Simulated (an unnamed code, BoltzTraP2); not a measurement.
# BN: band edges, effective masses and transport

Wanted: the gap, valleys, effective masses and constant-relaxation-time transport of BN.

Main program and level: unnamed code; DFT PBEsol, scalar-relativistic, plane waves, PAW.

The database entry behind the starting cell differs from later determinations by our own check (about 0.3 % short, minor phase), so it need not match the best structure at ambient conditions.

## (1) The structure

It takes space group P6_3/mmc (No. 194, hexagonal). Conventional cell: a = 2.498 Å, b = 2.498 Å, c = 6.636 Å, α = 90.00°, β = 90.00°, γ = 120.00°. Nearest to B lie 3 N at 1.44 Å. Nearest to N lie 3 B at 1.44 Å. Farther neighbours and most contacts between anions are not listed.

As a file:

```
B N
1.0
     2.49824    0.00000    0.00000
    -1.24912    2.16354    0.00000
     0.00000    0.00000    6.63570
B N
2 2
Direct
  0.33333 0.66667 0.25000
  0.66667 0.33333 0.75000
  0.33333 0.66667 0.75000
  0.66667 0.33333 0.25000
```

## (2) A first look on a coarse mesh

A coarse mesh with broad smearing shows cheaply whether there is a gap and how far the cell is from rest. The later settings follow from it.

Contents of input.yaml:

```yaml
crystal:
  lattice:
    - [2.49824, 0.0, 0.0]
    - [-1.24912, 2.163539, 0.0]
    - [0.0, 0.0, 6.6357]
  atoms:
    - { symbol: B, position: [0.333333, 0.666667, 0.25] }
    - { symbol: B, position: [0.666667, 0.333333, 0.75] }
    - { symbol: "N", position: [0.333333, 0.666667, 0.75] }
    - { symbol: "N", position: [0.666667, 0.333333, 0.25] }
kpoints:
  mp_grid: { grid: [9, 9, 4] }
hamiltonian:
  xc: pbesol
scf:
  occupations: { method: gaussian, width: 0.05 }
output:
  forces: true
  stress: true
  eigenvalues: true
```

On the command line:

```console
dft run input.yaml --threads 4 --pin off --max-ram 9216MiB --backend cpu --events-out ev --progress --plain --runs-dir out
```

Numbers of over 12 decimals in the logs are rounded to 6 here.

The log of the run:

```text
Warning: the atoms were moved onto the symmetric positions of the space group found under crystal.symmetry.tolerance 1.0e-5 (fractional; no operation is sought that the atoms, as they stand in a round, miss by more than twice it, and no atom is moved by as much as it), and the run uses the moved positions. Before a round's move an operation carried an atom to 2.50e-6 Å from where it should land, the largest such dist [...]
Engine: dft, x86_64-unknown-linux-gnu
Pseudopotentials: kind: paw
Pseudopotential: B, paw, valence charge 3, recommended cutoff 420 eV (normal), B.paw
Pseudopotential: N, paw, valence charge 5, recommended cutoff 420 eV (normal), N.paw
Functional definition: PBEsol
  exchange = pbesol_x
  correlation = pbesol_c
Crystal: 4 atoms, lattice volume = 35.866 Å³
Basis set: ecut = 420 eV, 689 PW (Γ), exchange–correlation on 36×36×90 points (8 copies of the dense FFT grid, shifted against one another)
Bands: 12, of which v1, the nominal top of the filled ones, is band 8 counted from 1 (7 counted from 0)
Symmetry: 24 space group operations
Space group: P63/mmc (ITA 194), of the structure as read, at distance tolerance 3.3e-5 Å
k-points: 36 of 324
Non-local potential: B, projectors of the file, l = 0: 2, l = 1: 2, l = 2: 1
Non-local potential: N, projectors of the file, l = 0: 2, l = 1: 2, l = 2: 1
PAW form: soft (Blöchl's): semilocal exchange-correlation on the pseudo side does not see the compensation charge
PAW frozen core: B, regenerated for the run's functional, and the local potential with it (the file was generated under x = pbe(κ = 0.804, μ = 0.219515), c = pbe(β = 0.066725))
PAW frozen core: N, regenerated for the run's functional, and the local potential with it (the file was generated under x = pbe(κ = 0.804, μ = 0.219515), c = pbe(β = 0.066725))
PAW one-centre angular grid: B, 110 points (default); XC on 64 Gauss nodes
PAW one-centre angular grid: N, 110 points (default); XC on 64 Gauss nodes
Initial density: superposition of atomic densities (neutral atoms: chi_scale 0, normalization atom), corrected by the library's trained network
Initial wavefunctions: pseudopotential atomic-orbital guess
Functional: x = pbesol(κ = 0.804, μ = 0.123457), c = pbesol(β = 0.046)
SCF iter   1: F=—  HF=-1067.558170 eV  |F-HF|=—  |Δ(HF+E_count)|=         —  Δρ=8.57e-3  dr2=2.39e-2  ethr=1.77e-3  ⟨swp⟩=6.5  Hψ=2646  notcnv=0
preconditioner: auto → none  [insulator: Δε(μ)=4.217 eV  Ē_g=15.728 eV  σ=0.050 eV  W_gap=1.00  n_scr=4 (ndim 8)  ℏωp=24.8 eV  f_vac=0.022  D(μ)=0.00/eV (n_scr^D=0)  ε∞_Penn≈3.5]
SCF iter   2: F=—  HF=-1067.552343 eV  |F-HF|=—  |Δ(HF+E_count)|=   5.83e-3  Δρ=3.01e-3  dr2=2.25e-3  ethr=1.49e-4  ⟨swp⟩=2.5  Hψ=1095  notcnv=0
SCF iter   3: F=—  HF=-1067.551821 eV  |F-HF|=—  |Δ(HF+E_count)|=   5.22e-4  Δρ=8.25e-4  dr2=1.57e-4  ethr=1.41e-5  ⟨swp⟩=2.3  Hψ=722  notcnv=0
SCF iter   4: F=—  HF=-1067.551904 eV  |F-HF|=—  |Δ(HF+E_count)|=   8.28e-5  Δρ=1.36e-4  dr2=2.89e-6  ethr=9.79e-7  ⟨swp⟩=2.7  Hψ=724  notcnv=0
SCF iter   5: F=—  HF=-1067.551910 eV  |F-HF|=—  |Δ(HF+E_count)|=   6.36e-6  Δρ=1.49e-5  dr2=3.75e-8  ethr=1.81e-8  ⟨swp⟩=2.2  Hψ=660  notcnv=0
SCF iter   6: F=-1067.551910 eV  HF=-1067.551910 eV  |F-HF|=6.30e-10  |Δ(HF+E_count)|=   6.10e-8  Δρ=9.82e-7  dr2=2.15e-10  ethr=2.34e-10  ⟨swp⟩=2.4  Hψ=1647  notcnv=0
SCF 1 converged in 6 iterations: F = -1067.551910 eV  dr2 = 2.15e-10
  greatest PAW one-centre occupation: 0.796 electrons in one spin orbital (limit 2), on the N atom at site 3 (counted from 0), in its partial waves of l = 0
SCF converged after 6 iterations
Free energy (F): -1067.551910 eV
Harris-Foulkes:  -1067.551910 eV  (|F-HF|=6.30e-10)
Internal energy: -1067.551910 eV  (E = F + TS)
E sigma→0 (E₀):  -1067.551910 eV
Fermi energy:    6.863599 eV
--- Per-component energies (eV) ---
  E_band       = -38.692061
  E_kinetic    = 366.288277
  E_local      = -691.656407  (includes V_loc(G=0)·N_el)
  E_nonlocal   = 116.161846
  E_hartree    = 222.080711
  E_xc         = -182.635079
  E_vxc        = -227.599595  (∫ρ·V_xc dr)
  E_paw        = -397.945867  (= ΣΔE_a)
  E_vpaw       = -46.048053  (= ΣTr[D̂ρ^β])
  E_aug_tail   = 0.000191  (compensation charges beyond the density's cutoff)
  E_ewald      = -499.931203
  E_core_change = 0.085620  (= ΣΔE_core)
  E_smearing   = -0.000000  (= −TS)
  E_closure    = 0.000000  (closes the sum)
  Σ components = -1067.551910   (vs F -1067.551910, Δ=0.00e0)
--- Forces (eV/Å), atoms counted from 1 ---
  atom   1  B     -0.00000000    -0.00000000    -0.00000000
  atom   2  B     -0.00000000     0.00000000     0.00000000
  atom   3  N     -0.00000000    -0.00000000    -0.00000000
  atom   4  N     -0.00000000     0.00000000     0.00000000
  max |Σ_I F_I| component: 1.67e-16 eV/Å
--- Stress (GPa, compression-positive) ---
        2.761146       0.000000       0.000000
       -0.000000       2.761146      -0.000000
        0.000000      -0.000000       0.939238
  P = ⅓ Tr σ = 2.1538 GPa (21.538 kbar)
--- Band table (eV; the first three rows and the last of 36) ---
  k-point 0: bands = [... 4 lower, 3.4084, 3.4084, 3.4462, 3.4462, 9.7675, 14.9144, 16.2895, 16.2895]
  k-point 1: bands = [... 4 lower, 3.4141, 3.4141, 3.4403, 3.4403, 10.4827, 14.0104, 16.3078, 16.3078]
  k-point 2: bands = [... 4 lower, 3.4268, 3.4268, 3.4268, 3.4268, 12.1805, 12.1805, 16.3516, 16.3516]
  k-point 35: bands = [... 4 lower, -2.4269, -2.4269, 4.7051, 4.7051, 9.3082, 9.3082, 16.4828, 16.4828]
```

Elapsed: 0.59 s, on 4 threads of Intel Xeon Platinum 8259CL at 2.50GHz (Skylake/Cascade Lake), shared host; peak memory 0.34 GiB; 1.7 s of CPU time.

The column dr2 measures how far the density is from self-consistency, as an energy; F and HF (Harris–Foulkes) agree once it is small.

Numbers from this step:

```yaml
free_energy: -1067.5519 eV
pressure: 2.154 GPa
energy_per_atom: -266.8880 eV
volume_per_atom: 8.967 Å³
vbm_k: 0.3333, 0.3333, -0.5
cbm_k: 0.1111, 0.4444, 0
gap_on_the_ground_state_mesh: 4.317 eV
direct_gap_on_the_ground_state_mesh: 4.603 eV
```

The cell starts compressed (2.2 GPa), and the mesh shows a gap of 4.32 eV.

## (3) Run at the given cell

The cell keeps its given size, so that the results do not carry the functional's error in volume. Symmetry or small forces leave the ions in place.

input.yaml, the sections that differ from step 2:

```yaml
kpoints:
  mp_grid: { grid: [12, 12, 4] }
scf:
  occupations: { method: gaussian, width: 0.02 }
output:
  forces: true
  stress: true
  eigenvalues: true
  populations: true
  write_density: true
  write_potential: true
  elf: true
  volumetric_format: npy
# crystal, hamiltonian: as in step 2
```

The log of the run:

```text
[...]
Crystal: 4 atoms, lattice volume = 35.866 Å³
Basis set: ecut = 420 eV, 689 PW (Γ), exchange–correlation on 36×36×90 points (8 copies of the dense FFT grid, shifted against one another)
Bands: 12, of which v1, the nominal top of the filled ones, is band 8 counted from 1 (7 counted from 0)
Symmetry: 24 space group operations
[...]
k-points: 57 of 576
[...]
SCF iter   1: F=—  HF=-1067.558114 eV  |F-HF|=—  |Δ(HF+E_count)|=         —  Δρ=8.58e-3  dr2=2.39e-2  ethr=1.77e-3  ⟨swp⟩=6.4  Hψ=4272  notcnv=0
[...]
SCF iter   6: F=-1067.551869 eV  HF=-1067.551869 eV  |F-HF|=1.11e-9  |Δ(HF+E_count)|=   5.80e-8  Δρ=1.24e-6  dr2=3.00e-10  ethr=3.07e-10  ⟨swp⟩=5.4  Hψ=3910  notcnv=0
SCF 1 converged in 6 iterations: F = -1067.551869 eV  dr2 = 3.00e-10
[...]
SCF converged after 6 iterations
Free energy (F): -1067.551869 eV
[...]
Internal energy: -1067.551869 eV  (E = F + TS)
E sigma→0 (E₀):  -1067.551869 eV
Fermi energy:    6.800225 eV
[...]
--- Stress (GPa, compression-positive) ---
        2.756824       0.000000       0.000000
       -0.000000       2.756824      -0.000000
        0.000000      -0.000000       0.934587
  P = ⅓ Tr σ = 2.1494 GPa (21.494 kbar)
--- Band table (eV; the first three rows and the last of 57) ---
  k-point 0: bands = [... 4 lower, 3.4084, 3.4084, 3.4462, 3.4462, 9.7675, 14.9144, 16.2895, 16.2895]
  k-point 1: bands = [... 4 lower, 3.4141, 3.4141, 3.4403, 3.4403, 10.4827, 14.0104, 16.3078, 16.3078]
  k-point 2: bands = [... 4 lower, 3.4268, 3.4268, 3.4268, 3.4268, 12.1806, 12.1806, 16.3516, 16.3516]
  k-point 56: bands = [... 4 lower, -2.4269, -2.4269, 4.7051, 4.7051, 9.3082, 9.3082, 16.4828, 16.4828]
--- Löwdin populations: 4 sites ---
  site symbol       q [e]
     0      B      2.6197
     1      B      2.6197
     2      N      5.3244
     3      N      5.3244
  spilling = 0.006985 (of n_electrons = 16.000000)
```

It took 0.84 s on 4 threads; peak memory 0.38 GiB.

Numbers from this step:

* pressure: 2.149 GPa
* CBM k: 0, -0.5, 0
* gap on the ground-state mesh: 4.190 eV

ELF in the ac plane at fractional y = 0.333, with atoms of B and N within 0.2 Å of it. It is the smooth field of the valence electrons, not physical close to the nuclei.

Values, 24 rows by 13 columns, each cell a mean:
```
0.06 0.06 0.07 0.07 0.06 0.06 0.05 0.05 0.05 0.05 0.05 0.05 0.06
0.21 0.22 0.23 0.23 0.22 0.20 0.19 0.17 0.16 0.15 0.16 0.18 0.19
0.45 0.45 0.45 0.45 0.45 0.44 0.40 0.33 0.27 0.26 0.29 0.36 0.42
0.63 0.61 0.59 0.60 0.62 0.62 0.54 0.37 0.21 0.18 0.28 0.48 0.61
0.73 0.69 0.65 0.67 0.72 0.72 0.59 0.30 0.07 0.04 0.16 0.50 0.71
0.77 0.72 0.67 0.69 0.75 0.75 0.60 0.24 0.02 0.00 0.08 0.49 0.75
0.75 0.71 0.66 0.68 0.74 0.74 0.60 0.27 0.04 0.01 0.12 0.50 0.73
0.66 0.63 0.61 0.62 0.65 0.65 0.56 0.35 0.17 0.13 0.25 0.50 0.64
0.51 0.50 0.50 0.50 0.51 0.50 0.45 0.36 0.27 0.26 0.31 0.41 0.48
0.28 0.30 0.31 0.30 0.29 0.28 0.26 0.23 0.20 0.20 0.21 0.24 0.26
0.09 0.09 0.09 0.09 0.09 0.08 0.08 0.07 0.07 0.07 0.07 0.07 0.08
0.02 0.02 0.02 0.02 0.02 0.02 0.03 0.03 0.03 0.03 0.03 0.03 0.02
0.06 0.04 0.03 0.04 0.05 0.08 0.12 0.15 0.17 0.17 0.16 0.13 0.09
0.21 0.13 0.10 0.11 0.18 0.29 0.40 0.47 0.51 0.52 0.49 0.43 0.33
0.45 0.28 0.19 0.23 0.39 0.56 0.67 0.72 0.74 0.74 0.72 0.68 0.60
0.63 0.41 0.27 0.34 0.57 0.73 0.79 0.79 0.76 0.75 0.77 0.79 0.75
0.73 0.50 0.31 0.40 0.67 0.81 0.80 0.68 0.49 0.44 0.61 0.78 0.81
0.78 0.53 0.32 0.42 0.72 0.83 0.78 0.49 0.14 0.07 0.35 0.73 0.83
0.76 0.52 0.31 0.42 0.70 0.82 0.80 0.60 0.33 0.27 0.50 0.76 0.82
0.66 0.44 0.28 0.36 0.60 0.76 0.80 0.78 0.73 0.71 0.76 0.79 0.77
0.51 0.32 0.22 0.27 0.45 0.62 0.72 0.75 0.77 0.77 0.76 0.73 0.65
0.28 0.17 0.13 0.15 0.24 0.38 0.50 0.58 0.61 0.61 0.59 0.53 0.42
0.09 0.05 0.04 0.05 0.07 0.12 0.17 0.22 0.25 0.25 0.23 0.19 0.13
0.02 0.02 0.02 0.02 0.02 0.03 0.04 0.04 0.05 0.05 0.05 0.04 0.03
```
Columns run along a (2.5 Å), rows up along c (6.6 Å). Atoms in or near the plane, at fractional coordinates: B at (0.67, 0.75), N at (0.67, 0.25).

Electrostatic potential energy in the ac plane at fractional y = 0.333, with atoms of B and N within 0.2 Å of it. With pseudopotentials it is smooth inside the atoms' cores, unlike the true potential.

Ten even steps from '0' (-52 eV) to '9' (10 eV), each cell a mean:
```
9999999999999
9999999999999
9999999888899
9999988655678
8888875210247
8777774000026
8888874100036
8999987543568
9999998877889
9999999999999
9999999999999
9999999999999
9999999999999
9999999999999
9999999999999
9988998655688
8888885200247
8777763000026
8877874100036
8888887544578
9999999988899
9999999999999
9999999999999
9999999999999
```
Columns run along a (2.5 Å; values clipped at the 3rd and 97th percentile), rows up along c (6.6 Å). Atoms in or near the plane, at fractional coordinates: B at (0.67, 0.75), N at (0.67, 0.25).

Valence density in the ac plane at fractional y = 0.333, with atoms of B and N within 0.2 Å of it. It is the smooth field of the valence electrons, not physical close to the nuclei.

Ten even steps from '_' (0.0 e/Å³) to '@' (3.7 e/Å³), each cell a mean:
```
__________________________
__________________________
__________________________
..................__......
::::::::::::::..........::
::::::::::::::::..__..::::
::::::::::::::........::::
..........................
__________________________
__________________________
__________________________
__________________________
__________________________
__________________________
______________........____
..______....::--====--::..
::........::==**%%%%##++--
::......::--**@@@@@@@@##==
::........--++%%@@@@%%**--
..______....::==++++==--::
____________............__
__________________________
__________________________
__________________________
```
Columns run along a (2.5 Å), rows up along c (6.6 Å). Atoms in or near the plane, at fractional coordinates: B at (0.67, 0.75), N at (0.67, 0.25).

Between step 2 and this run (k-mesh 12×12×4 and smearing width 0.02 eV) the value for the gap on the ground-state mesh moves from 4.32 eV to 4.19 eV.

## (4) Band mesh and path

Transport needs the bands over the whole zone. They are solved at fixed density on 30×30×10 points, with empty bands.

Contents of input.yaml:

```yaml
crystal:
  lattice:
    - [2.4982398241, 0.0, 0.0]
    - [-1.249119912, 2.1635391524, 0.0]
    - [0.0, 0.0, 6.6357]
  atoms:
    - { symbol: B, position: [0.3333333333, 0.6666666667, 0.25] }
    - { symbol: B, position: [0.6666666667, 0.3333333333, 0.75] }
    - { symbol: "N", position: [0.3333333333, 0.6666666667, 0.75] }
    - { symbol: "N", position: [0.6666666667, 0.3333333333, 0.25] }
kpoints:
  mp_grid: { grid: [12, 12, 4] }
  band_path:
    path:
      - [[0.0, 0.0, 0.0], [0.5, 0.0, 0.0], [0.33333333, 0.33333333, 0.0], [0.0, 0.0, 0.0], [0.0, 0.0, 0.5], [0.5, 0.0, 0.5], [0.33333333, 0.33333333, 0.5], [0.0, 0.0, 0.5]]
      - [[0.5, 0.0, 0.5], [0.5, 0.0, 0.0]]
      - [[0.33333333, 0.33333333, 0.5], [0.33333333, 0.33333333, 0.0]]
    npoints: 8
hamiltonian:
  xc: pbesol
scf:
  occupations: { method: gaussian, width: 0.01 }
  n_extra_bands: 10
output:
  eigenvalues: true
  boltztrap: { nscf_kmesh: [30, 30, 10] }
checkpoint:
  read: start.run
  write: ck
  compress: false
  write_wavefunctions: false
  write_every: 100000
```

The log of the run:

```text
Warning: checkpoint.read: basis.xc_grid differs: saved 2, current 1 (points along each axis for each point of the dense box; where the key is left out runs that use forces, runs that use the stress, dielectric runs by a finite field, finite-displacement phonons, runs of phonons.displacement_patterns under a GGA or a meta-GGA, phonons by method: dfpt, dielectric runs by the response, runs on support functions, runs on [...]
[...]
Crystal: 4 atoms, lattice volume = 35.866 Å³
Basis set: ecut = 420 eV, 689 PW (Γ)
Bands: 18, of which v1, the nominal top of the filled ones, is band 8 counted from 1 (7 counted from 0)
Symmetry: 24 space group operations
[...]
k-points: 57 of 576
[...]
iter 1 solved again at ethr=9.23e-8 eV; its pass at ethr=3.10e-3 eV (dr2=1.48e-5 eV) is discarded
SCF iter   1: F=—  HF=-1067.551881 eV  |F-HF|=—  |Δ(HF+E_count)|=         —  Δρ=1.32e-6  dr2=2.52e-10  ethr=9.23e-8  ⟨swp⟩=3.2  Hψ=7925  notcnv=0
eigensolver tolerance schedule: the retry pair's looser diagonalisation over-reported the residual by 58509.12 of it (diagonalisation noise at an unbounded share of the residual, at the tolerance the schedule requests for it); recorded, not acted on — ethr = c·dr2/N_el stays at c = 1.0e-1
[...]
SCF iter   2: F=-1067.551881 eV  HF=-1067.551881 eV  |F-HF|=2.91e-10  |Δ(HF+E_count)|=   2.07e-9  Δρ=6.91e-7  dr2=9.40e-11  ethr=1.58e-12  ⟨swp⟩=4.1  Hψ=2852  notcnv=0
SCF 1 converged in 2 iterations: F = -1067.551881 eV  dr2 = 9.40e-11
[...]
NSCF: frozen V_eff on 75 k-points
[...]
SCF converged after 2 iterations
Free energy (F): -1067.551881 eV
[...]
Internal energy: -1067.551881 eV  (E = F + TS)
E sigma→0 (E₀):  -1067.551881 eV
Fermi energy:    6.800219 eV
[...]
--- Band table (eV; the first three rows and the last of 57) ---
  k-point 0: bands = [... 4 lower, 3.4084, 3.4084, 3.4462, 3.4462, 9.7676, 14.9144, 16.2895, 16.2895, ... 6 higher]
  k-point 1: bands = [... 4 lower, 3.4141, 3.4141, 3.4403, 3.4403, 10.4828, 14.0105, 16.3078, 16.3078, ... 6 higher]
  k-point 2: bands = [... 4 lower, 3.4268, 3.4268, 3.4268, 3.4268, 12.1806, 12.1806, 16.3516, 16.3516, ... 6 higher]
  k-point 56: bands = [... 4 lower, -2.4269, -2.4269, 4.7051, 4.7051, 9.3082, 9.3082, 16.4828, 16.4828, ... 6 higher]
```

Elapsed: 3.5 s, on 4 threads; peak memory 0.45 GiB; 12 s of CPU time.

Electronic bands along the path, in eV, zero at the Fermi level of the run; v1 is the highest filled band, c1 the lowest empty one:

| point | v4 | v3 | v2 | v1 | c1 | c2 | c3 |
| --- | --- | --- | --- | --- | --- | --- | --- |
| Γ | -3.39 | -3.39 | -3.35 | -3.35 | 2.97 | 8.11 | 9.49 |
| halfway | -6.77 | -5.04 | -4.99 | -4.78 | 4.81 | 6.67 | 7.23 |
| M | -6.24 | -6.18 | -3.57 | -2.53 | 2.10 | 3.52 | 7.42 |
| halfway | -7.60 | -7.52 | -3.12 | -2.26 | 2.35 | 3.35 | 9.10 |
| K | -9.22 | -9.22 | -2.18 | -2.18 | 2.73 | 2.73 | 8.45 |
| halfway | -6.24 | -6.02 | -5.96 | -4.33 | 5.49 | 6.29 | 6.35 |
| Γ | -3.39 | -3.39 | -3.35 | -3.35 | 2.97 | 8.11 | 9.49 |
| halfway | -3.39 | -3.39 | -3.36 | -3.36 | 3.68 | 7.21 | 9.51 |
| A | -3.37 | -3.37 | -3.37 | -3.37 | 5.38 | 5.38 | 9.55 |
| halfway | -5.85 | -5.85 | -5.01 | -5.01 | 6.02 | 6.02 | 8.21 |
| L | -6.21 | -6.21 | -3.03 | -3.03 | 2.57 | 2.57 | 7.84 |
| halfway | -7.57 | -7.57 | -2.65 | -2.65 | 2.64 | 2.64 | 9.82 |
| H | -9.23 | -9.23 | -2.10 | -2.10 | 2.51 | 2.51 | 9.68 |
| halfway | -6.00 | -6.00 | -5.35 | -5.35 | 5.83 | 5.83 | 8.69 |
| A | -3.37 | -3.37 | -3.37 | -3.37 | 5.38 | 5.38 | 9.55 |
| jump to L | -6.21 | -6.21 | -3.03 | -3.03 | 2.57 | 2.57 | 7.84 |
| halfway | -6.23 | -6.19 | -3.41 | -2.67 | 2.19 | 3.19 | 7.60 |
| M | -6.24 | -6.18 | -3.57 | -2.53 | 2.10 | 3.52 | 7.42 |
| jump to H | -9.23 | -9.23 | -2.10 | -2.10 | 2.51 | 2.51 | 9.68 |
| halfway | -9.22 | -9.22 | -2.14 | -2.14 | 2.62 | 2.62 | 8.77 |
| K | -9.22 | -9.22 | -2.18 | -2.18 | 2.73 | 2.73 | 8.45 |

The electronic bands as a text plot (rows in eV, shown from -9.2 to 6.0 only):

```
    5.7 |     +            +       +++                + ++++
    5.0 |    +++          +             ++          ++
    4.4 |                   ++            +
    3.8 |  ++  ++++      +    +   +                +
    3.1 |++        +++ +++     +++         +                ++
    2.5 |       +  ++++++                   +++++++         + +++
    1.9 |        ++                                          +
    1.2 |
    0.6 |
    0.0 |
   -0.7 |
   -1.3 |
   -1.9 |            ****                       **            ***
   -2.6 |       ****** ***                    **  *         **
   -3.2 |**    *   **     *     ****       ***     *       **
   -3.8 | **  * ***      *    **    **                   **  *
   -4.5 |  ***             *  *      **   *         **  *
   -5.1 |   ** *          * ***        ***            ***
   -5.7 |   * **           *          *****           *
   -6.4 |       ***        ***             ***         *    **
   -7.0 |    *     *      *                         **
   -7.6 |           *    *                    *
   -8.3 |                *                     *   *
   -8.9 |            ****                       ***           ***
         Γ       M    K         Γ  A        L    H        A|LM|HK
```

The path shows an indirect gap of 4.17 eV (valence top between M and K, conduction bottom at M). The least direct gap is 4.60 eV.

(Continued in part 2 of 3.)

[Launcher and loader lines and one remark on files are left out of these logs.]

[Logs are printed without paths, hosts, clocks, repeated set-up lines and the standing remarks that a program may print on its own settings, such as how far it seeks lower states.]

[Hosts, paths, dates, database ids (printed as entryN), source tags and the programs' standing remarks are cut or masked in the printed files.]
